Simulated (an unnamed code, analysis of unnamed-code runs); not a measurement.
# Moving an added hole between F sites in K2TiF6 (P-3m1), part 2 of 2

Question: does an added hole stay on the F atom where it is started in K2TiF6 (P-3m1), and if so, how high is the barrier for a hop to another F site nearby? Model: a cell of 54 host atoms.

unnamed code; plane-wave PAW DFT, PBEsol+U; relaxation of all atoms of a supercell at fixed charge in a uniform background; PAW set soft_1.

So far. Step 2 (The cell without the carrier): The largest displacement from an ideal site is 0.081 Å. Step 3 (The hole on the first site): The largest changes of the moments are 0.94 μB on F15, 0.01 μB on F21 and 0.01 μB on F23. The largest part sits on the chosen site.

## 4. The hole on the second site

The same start is made on the second site, to get the end of the hop.

File B.relax/input.yaml:

```yaml
crystal:
  lattice:
    - [8.56746881, 4.94643042, 0.0]
    - [-8.56746881, 4.94643042, 0.0]
    - [0.0, 0.0, 9.27479502]
  atoms:
    - { symbol: K, position: [9.0e-05, 0.667871, 0.341408] }
    - { symbol: K, position: [0.334178, 0.333734, 0.341307] }
[... 3 atom lines left out ...]
    - { symbol: K, position: [0.667082, 0.668288, 0.157719] }
[... 8 atom lines left out ...]
    - { symbol: F, position: [0.666995, 0.49079, 0.386727] }
[... 1 atom line left out ...]
    - { symbol: F, position: [0.509905, 0.176781, 0.387103] }
[... 3 atom lines left out ...]
    - { symbol: F, position: [0.823817, 0.490889, 0.112056] }
[... 1 atom line left out ...]
    - { symbol: F, position: [0.509825, 0.334199, 0.111794], spin: 1.0 }
[... 30 atom lines left out ...]
    - { symbol: F, position: [0.66693, 0.176901, 0.611561] }
total_charge: 1
basis:
  ecutwfc: 420
  xc_grid: 2
hamiltonian:
  xc: pbesol
  hubbard:
    sites: [{ species: F, l: p, u_eff: 7.0 }]
    projectors: ortho-atomic
  pseudopotentials: { kind: paw, paw: { folder: soft_1 }, xc_functional: pbe }
kpoints:
  mp_grid: { grid: [1, 1, 1] }
magnetization:
  spin_polarized: true
  initial_magnetization: 1
  spin_locking: { lock_magnetization: hard }
scf:
  occupations: { method: fermi_dirac, width: 0.01 }
  max_iter: 120
  lower_state_search: "off"
output:
  forces: true
relax:
  f_tol: 0.015
  max_steps: 70
  escape_saddle: false
checkpoint:
  write: "../B.relax.run"
  compress: false
  write_wavefunctions: true
  write_every: 100000
```

Started as:

```sh
> dft run input.yaml --threads 4 --pin off --max-ram 9420MiB --backend cpu --events-out ev --progress --plain --runs-dir out
```

Numbers of over 12 decimals in the logs are rounded to 6 here.

The program printed:

```text
[...]
Crystal: 54 atoms, lattice volume = 786.102 Å³
Basis set: ecut = 420 eV, 15427 PW (Γ), exchange–correlation on 144×144×128 points (8 copies of the dense FFT grid, shifted against one another)
Bands: 270, of which v1, the nominal top of the filled ones, is band 216 counted from 1 (215 counted from 0)
Symmetry: 1 space group operations
[...]
k-points: 1
[...]
Starting moments: Σ|m| = 1 μB on 1 of 54 sites
[...]
SCF iter   1: F=—  HF=-61901.404824 eV  |F-HF|=—  |Δ(HF+E_count)|=         —  Δρ=5.22e-2 (↑4.83e-2 ↓5.22e-2)  dr2=7.56e1  dr2_m=5.71e-1  M=1.000 μB ∫|m|=1.219 μB  β_m=0.30  ethr=3.10e-3  ⟨swp⟩=5.0  Hψ=1826  notcnv=0  defer=46
[...]
--- Relaxed structure (9 steps of the walk, 9 accepted, 0 SCFs on fresh bases) ---
  F+E_penalty+E_count = -61885.61485443 eV   max|allowed force component| = 8.699e-3 eV/Å
  atoms:
    - { symbol: K, position: [0.000906, 0.666816, 0.341398] }
    - { symbol: K, position: [0.319769, 0.333820, 0.378137] }
[...]
- { symbol: K, position: [0.673625, 0.683809, 0.158544] }
[...]
- { symbol: Ti, position: [0.688109, 0.333889, -0.022098] }
[...]
- { symbol: F, position: [0.826836, 0.333748, 0.394938] }
[...]
- { symbol: F, position: [0.665855, 0.486411, 0.378087] }
    [... 1 atom left out ...]
    - { symbol: F, position: [0.513148, 0.181253, 0.378260] }
    [... 3 atoms left out ...]
    - { symbol: F, position: [0.821796, 0.483551, 0.104093] }
    [... 1 atom left out ...]
    - { symbol: F, position: [0.497347, 0.334170, 0.155145] }
    [... 3 atoms left out ...]
    - { symbol: F, position: [0.671821, 0.184127, 0.104133] }
    [... 8 atoms left out ...]
    - { symbol: Ti, position: [0.665103, 0.333860, 0.498370] }
    [... 18 atoms left out ...]
[key lines of the parts left out:]
SCF converged after 10 iterations
Magnetization: 1.0000 μB (216.0000 up, 215.0000 down)
Free energy (F): -61885.614854 eV
Fermi energy:    0.751543 (↑ 1.562333, ↓ 0.748222) eV
```

Elapsed: 2.5 min, on 4 threads of Arm Neoverse V1, shared host; peak memory 1.5 GiB.

Distances from F23 without and with the hole:

| atom | without (Å) | with (Å) |
| --- | --- | --- |
| Ti9 | 1.87 | 2.50 |
| F42 | 2.60 | 2.71 |
| F44 | 2.60 | 2.71 |
| F15 | 2.99 | 2.61 |
| F17 | 2.99 | 2.61 |

The largest changes of the moments are 0.94 μB on F23, 0.01 μB on F15 and 0.01 μB on F17. The largest part sits on the chosen site.

## 5. Points on the line between the two structures

All atoms move on the straight line between the two relaxed structures, 6.97 amu^1/2 Å long in mass-weighted terms. Each point starts from the state of the point before, once from either end, so that both localised states can be followed; the midpoint is also started with the carrier shared.

File A.x0500/input.yaml:

```yaml
crystal:
  lattice:
    - [8.56746881, 4.94643042, 0.0]
    - [-8.56746881, 4.94643042, 0.0]
    - [0.0, 0.0, 9.27479502]
  atoms:
    - { symbol: K, position: [0.008572, 0.671665, 0.341421] }
    - { symbol: K, position: [0.318167, 0.330229, 0.359772] }
[... 3 atom lines left out ...]
    - { symbol: K, position: [0.669947, 0.682113, 0.140189] }
[... 8 atom lines left out ...]
    - { symbol: F, position: [0.666247, 0.494803, 0.361461], spin: 1.0 }
[... 1 atom line left out ...]
    - { symbol: F, position: [0.514865, 0.17988, 0.387124] }
[... 3 atom lines left out ...]
    - { symbol: F, position: [0.820211, 0.485228, 0.113031] }
[... 1 atom line left out ...]
    - { symbol: F, position: [0.505407, 0.334197, 0.138368] }
[... 30 atom lines left out ...]
    - { symbol: F, position: [0.660737, 0.172873, 0.627271] }
total_charge: 1
basis:
  ecutwfc: 420
  xc_grid: 2
hamiltonian:
  xc: pbesol
  hubbard:
    sites: [{ species: F, l: p, u_eff: 7.0 }]
    projectors: ortho-atomic
  pseudopotentials: { kind: paw, paw: { folder: soft_1 }, xc_functional: pbe }
kpoints:
  mp_grid: { grid: [1, 1, 1] }
magnetization:
  spin_polarized: true
  initial_magnetization: 1
  spin_locking: { lock_magnetization: hard }
scf:
  occupations: { method: fermi_dirac, width: 0.01 }
  max_iter: 120
  lower_state_search: "off"
output:
  forces: true
  eigenvalues: true
  eigenstates: { localisation: true }
  write_density: true
  write_potential: true
  volumetric_format: npy
checkpoint:
  read: "../A.x0375.run"
  write: "../A.x0500.run"
  compress: false
  write_wavefunctions: true
  write_every: 100000
```

The program printed:

```text
[...]
Warning: checkpoint.read: the run can stay near the saved state's solution: 54 site(s) moved relative to the saved geometry (max |Δs| = 4.729e-3 fractional); [...]
[...]
Crystal: 54 atoms, lattice volume = 786.102 Å³
Basis set: ecut = 420 eV, 15427 PW (Γ), exchange–correlation on 144×144×128 points (8 copies of the dense FFT grid, shifted against one another)
Bands: 270, of which v1, the nominal top of the filled ones, is band 216 counted from 1 (215 counted from 0)
Symmetry: 1 space group operations
[...]
k-points: 1
[...]
Starting moments: Σ|m| = 1 μB on 1 of 54 sites; this step starts from the density that it was given
[...]
SCF iter  32: F=-61884.831271 eV  HF=-61884.831271 eV  |F-HF|=2.69e-9  |Δ(HF+E_count)|=   5.44e-8  Δρ=1.04e-6 (↑2.41e-7 ↓1.04e-6)  dr2=7.87e-9  dr2_m=1.86e-9  M=1.000 μB ∫|m|=1.102 μB  ethr=7.04e-12  ⟨swp⟩=6.0  Hψ=3256  notcnv=0
SCF 1 converged in 32 iterations: F = -61884.831271 eV  dr2 = 7.87e-9
[...]
SCF converged after 32 iterations
[...]
Magnetization: 1.0000 μB (216.0000 up, 215.0000 down)
Absolute magnetization: 1.1039 μB (∫|ρ↑−ρ↓|, with the PAW one-centre terms)
[...]
Per-site moments (μB) at R_I (Å): [(4.630664581224473e-5, 1.116610), (-0.000510405, 1.135444), (1.939818299570051e-6, 1.117173), [... 51 left out ...]
Free energy (F): -61884.831271 eV
[...]
Internal energy: -61884.831271 eV  (E = F + TS)
E sigma→0 (E₀):  -61884.831271 eV
Fermi energy:    0.700947 (↑ 1.552173, ↓ 0.700947) eV
[...]
--- Forces (eV/Å), atoms counted from 1 ---
  atom   1  K     -0.01807877    -0.01585757    -0.03931944
  atom   2  K      0.04968295     0.05267626    -0.09529476
  [... 3 atoms left out ...]
  atom   6  K      0.04903831    -0.05916961     0.07908924
  [... 2 atoms left out ...]
  atom   9  Ti     0.04254541     0.35363787     0.64158890
  [... 2 atoms left out ...]
  atom  12  F      0.06256735     0.05305161    -0.00879993
  [... 2 atoms left out ...]
  atom  15  F      0.31596615    -0.55057909    -0.13757323
  [... 1 atom left out ...]
  atom  17  F      0.05184218     0.06310388     0.17318042
  [... 3 atoms left out ...]
  atom  21  F      0.05722857    -0.04434041    -0.16353391
  [... 1 atom left out ...]
  atom  23  F      0.35226326     0.57333668     0.11397227
  [... 3 atoms left out ...]
  atom  27  F      0.07616216    -0.05260915     0.01105023
  [... 8 atoms left out ...]
  atom  36  Ti     0.12227434    -0.40441868    -0.57757187
  [... 18 atoms left out ...]
  max |Σ_I F_I| component: 6.18e-5 eV/Å
--- Band table (eV) ---
[...]
Occupation matrices written to <dir>
```

Run time: 50 s. Hardware: 4 threads; peak memory 1.5 GiB.

From eigenstates.tsv, first k-point; energies on the run's zero. The participation number counts the atoms that a state is spread over, of 54; bands count from 0.

| spin | band | energy (eV) | occupation | participation | largest share on | share |
| --- | --- | --- | --- | --- | --- | --- |
| down | 209 | -1.109 | 1.00 | 17.0 | F22 | 0.09 |
| down | 210 | -1.098 | 1.00 | 15.5 | F38 | 0.13 |
| down | 211 | -1.078 | 1.00 | 14.2 | F11 | 0.17 |
| down | 212 | -1.075 | 1.00 | 12.6 | F26 | 0.18 |
| down | 213 | -1.055 | 1.00 | 16.7 | F26 | 0.11 |
| down | 214 | 0.274 | 1.00 | 2.5 | F23 | 0.46 |
| down | 215 | 1.128 | 0.00 | 2.3 | F15 | 0.48 |
| down | 216 | 4.165 | 0.00 | 2.1 | Ti36 | 0.67 |
| down | 217 | 4.186 | 0.00 | 2.9 | Ti9 | 0.47 |
| down | 218 | 4.218 | 0.00 | 3.0 | Ti9 | 0.46 |
| down | 219 | 4.278 | 0.00 | 3.0 | Ti9 | 0.46 |
| up | 210 | -1.110 | 1.00 | 19.6 | F47 | 0.09 |
| up | 211 | -1.109 | 1.00 | 17.1 | F22 | 0.09 |
| up | 212 | -1.098 | 1.00 | 15.6 | F38 | 0.13 |
| up | 213 | -1.079 | 1.00 | 13.6 | F11 | 0.17 |
| up | 214 | -1.075 | 1.00 | 12.6 | F26 | 0.18 |
| up | 215 | -1.056 | 1.00 | 16.7 | F26 | 0.11 |
| up | 216 | 4.158 | 0.00 | 2.6 | Ti36 | 0.56 |
| up | 217 | 4.182 | 0.00 | 2.2 | Ti36 | 0.64 |
| up | 218 | 4.210 | 0.00 | 2.3 | Ti9 | 0.62 |
| up | 219 | 4.245 | 0.00 | 2.7 | Ti9 | 0.54 |
| up | 220 | 4.297 | 0.00 | 2.7 | Ti36 | 0.55 |

Under PBEsol+U (7 eV) at the zone centre alone, the highest filled state is spin down, spread over 2 of 54 atoms, and the lowest empty one, 0.85 eV above it, is spin down, spread over 2 of 54 atoms.

The largest moments in the atoms' spheres: F15 0.49, F23 0.47, F48 0.01, F44 0.01, Ti36 0.00, Ti9 0.00 μB.

Spin density in the ac plane at fractional y = 0.412, through the centre.

Values in units of 1e-2 e/Å³, 13 rows by 16 columns, each cell a mean:
```
 0.0  0.0  0.0  0.0  0.0  0.0  0.0  0.0  0.0  0.0  0.0  0.0  0.0  0.0  0.0  0.0
 0.0  0.0  0.0  0.0  0.0  0.0  0.0  0.0  0.0  0.0  0.0  0.0  0.0  0.0  0.0  0.0
 0.0  0.0  0.0  0.0  0.0  0.0  0.0  0.0  0.0  0.0  0.0  0.0  0.0  0.0  0.0  0.0
 0.0  0.0  0.0  0.0  0.0  0.0  0.0  0.0  0.0  0.0  0.0  0.0  0.0  0.0  0.0  0.0
 0.0  0.0  0.0  0.0  0.0  0.0  0.0  0.0  0.0  0.0  0.0  0.0  0.0  0.0  0.0  0.0
 0.0  0.0  0.0  0.0  0.0  0.0  0.0  0.0  0.0  0.0 -0.1 -0.1  0.0  0.0  0.0  0.0
 0.0  0.0  0.0  0.0  0.0  0.0  0.0  0.0  0.0 -0.1 -0.2 -0.2  0.0  0.0  0.0  0.0
 0.0  0.0  0.0  0.0  0.0  0.0  0.0  0.0 -0.1  0.2  0.0 -0.3 -0.1  0.0  0.0  0.0
 0.0  0.0  0.0  0.0  0.0  0.0  0.0  0.0  0.1  4.7  7.1  0.5  0.0  0.0  0.0  0.0
 0.0  0.0  0.0  0.0  0.0  0.0  0.0 -0.1  0.0  0.3  0.7  0.1  0.0  0.0  0.0  0.0
 0.0  0.0  0.0  0.0  0.0  0.0  0.0 -0.1  3.9  4.9  0.2 -0.1  0.0  0.0  0.0  0.0
 0.0  0.0  0.0  0.0  0.0  0.0  0.0  0.0  0.5  1.3  0.1  0.0  0.0  0.0  0.0  0.0
 0.0  0.0  0.0  0.0  0.0  0.0  0.0  0.1  0.1 -0.1 -0.1 -0.1  0.0  0.0  0.0  0.0
```
Columns run along a (9.9 Å), rows up along c (9.3 Å).

Valence density in the ac plane at fractional y = 0.412, through the centre. It is the smooth field of the valence electrons, not physical close to the nuclei.

Values in e/Å³, 13 rows by 16 columns, each cell a mean:
```
0.0 0.1 0.2 0.1 0.1 0.1 0.1 0.0 0.1 0.6 1.0 1.3 0.5 0.4 0.3 0.1
0.1 0.3 0.4 0.1 0.2 1.0 1.0 0.2 0.1 0.7 0.9 0.3 0.3 1.2 1.0 0.1
0.1 0.1 0.1 0.1 0.2 1.0 1.0 0.2 0.0 0.1 0.1 0.0 0.1 0.3 0.3 0.1
0.6 0.5 0.1 0.0 0.1 0.2 0.1 0.1 0.1 0.1 0.0 0.0 0.1 0.1 0.0 0.1
1.3 1.2 0.2 0.1 0.4 0.2 0.1 0.2 1.0 0.7 0.1 0.3 0.6 0.3 0.0 0.3
0.3 0.3 0.1 0.1 0.3 0.2 0.0 0.2 1.2 0.9 0.3 0.7 0.9 0.3 0.0 0.1
0.0 0.1 0.1 0.1 0.1 0.1 0.1 0.1 0.1 0.2 0.4 0.9 0.4 0.2 0.1 0.0
0.0 0.3 0.4 0.1 0.2 0.8 0.6 0.1 0.1 0.4 0.6 0.3 0.2 0.8 0.6 0.1
0.0 0.2 0.3 0.1 0.3 1.1 0.9 0.2 0.1 0.4 0.7 0.2 0.1 0.4 0.3 0.1
0.3 0.2 0.1 0.0 0.1 0.2 0.2 0.1 0.1 0.1 0.1 0.0 0.0 0.1 0.0 0.1
1.3 1.1 0.2 0.1 0.2 0.1 0.0 0.1 0.6 0.4 0.1 0.1 0.4 0.3 0.1 0.3
0.8 0.6 0.1 0.1 0.4 0.3 0.1 0.2 0.8 0.6 0.1 0.4 1.4 0.7 0.1 0.2
0.1 0.1 0.0 0.1 0.1 0.1 0.0 0.0 0.1 0.2 0.4 1.3 0.8 0.3 0.1 0.0
```
Columns run along a (9.9 Å), rows up along c (9.3 Å).

Electrostatic potential energy in the ac plane at fractional y = 0.412, through the centre. With pseudopotentials it is smooth inside the atoms' cores, unlike the true potential.

Ten even steps from '0' (-18 eV) to '9' (10 eV), each cell a mean:
```
9999999998889999862000478999
9999999987678899733213677999
9999999863136899734667742699
9999999851005899988888864799
9999999862026899999999999999
8788999886567899999999999998
5457899998888999999999999987
2015899999999999999999999986
2015899999999964688877799986
5346899999999941476554589987
7778999999999975774103689998
9999999999999999862001589999
9999999988888999874103689999
9999999875467899876556777899
9999999851036899866778865899
9999999851026899866899998999
9999999874357899988999999999
7778999987788999999999999998
4347899999999999999999999987
1015899999999986899999899985
2015899999999964688885379986
5457899999999987887663269987
8888999999999999875113589998
9999999999999999862000478999
```
Columns run along a (9.9 Å; values clipped at the 3rd and 97th percentile), rows up along c (9.3 Å).

Free energies from the first end:

| started from | fraction | energy (eV) | moment change on F15 (μB) | on F23 (μB) |
| --- | --- | --- | --- | --- |
| first site | 0 | 0.000 | 0.94 | 0.01 |
| first site | 0.125 | 0.070 | 0.94 | 0.01 |
| first site | 0.25 | 0.253 | 0.92 | 0.02 |
| first site | 0.375 | 0.516 | 0.89 | 0.05 |
| first site | 0.5 | 0.784 | 0.49 | 0.47 |
| first site | 0.625 | 0.517 | 0.05 | 0.89 |
| second site | 0.875 | 0.070 | 0.01 | 0.94 |
| second site | 0.75 | 0.254 | 0.02 | 0.92 |
| second site | 0.625 | 0.517 | 0.05 | 0.89 |
| second site | 0.5 | 0.784 | 0.49 | 0.47 |
| second site | 0.375 | 0.516 | 0.89 | 0.05 |
| shared | 0.5 | 0.784 | 0.49 | 0.47 |
| second site | 1 | 0.000 | 0.01 | 0.94 |

## 6. Outcome

```yaml
barrier_forward: 0.78 eV
barrier_backward: 0.78 eV
distance_of_the_two_sites_without_the_carrier: 2.99 Å
carrier_at_the_midpoint: shared
```

**Reading.** On this line the hole must cross 0.78 eV to hop 2.99 Å; both ends have the same energy within 0.005 eV. At the midpoint the lowest state found shares the carrier between both sites, and no finished start kept it on one. That fits an adiabatic hop but does not prove it, since self-interaction left by this U favours sharing too. With an assumed attempt frequency of 1e13 per second the rate at 300 K would be 7e-01 per second for this barrier, if every crossing succeeded. A straight line need not be the lowest path, so the true barrier at this U can be lower, or higher if the ends can still break their symmetry. A shorter hop, 2.60 Å to F50, was not computed. No run compares the localised hole with one spread in the band, so its binding is unknown and the barrier may exceed it. Holes in halides commonly bind two halogen atoms into a pair. A U on single atoms favours the one-atom state followed here, and no pair was tried, so these numbers may not belong to the actual polaron. The program's search for lower electronic states was switched off in all runs, so that each state is followed; none is shown to be the lowest at its structure. No image-charge correction is applied; it nearly cancels along the line while the charge stays localised. Keep in mind: sampling at the zone centre alone can move energies of charged and open-shell states by tenths of an eV or more in cells of this size; gap and trapping depend on the U chosen (F p 7.0 eV).

[Logs are printed without paths, hosts, clocks, repeated set-up lines and the standing remarks that a program may print on its own settings, such as how far it seeks lower states.]

[Hosts, paths, dates, database ids (printed as entryN), source tags and the programs' standing remarks are cut or masked in the printed files.]
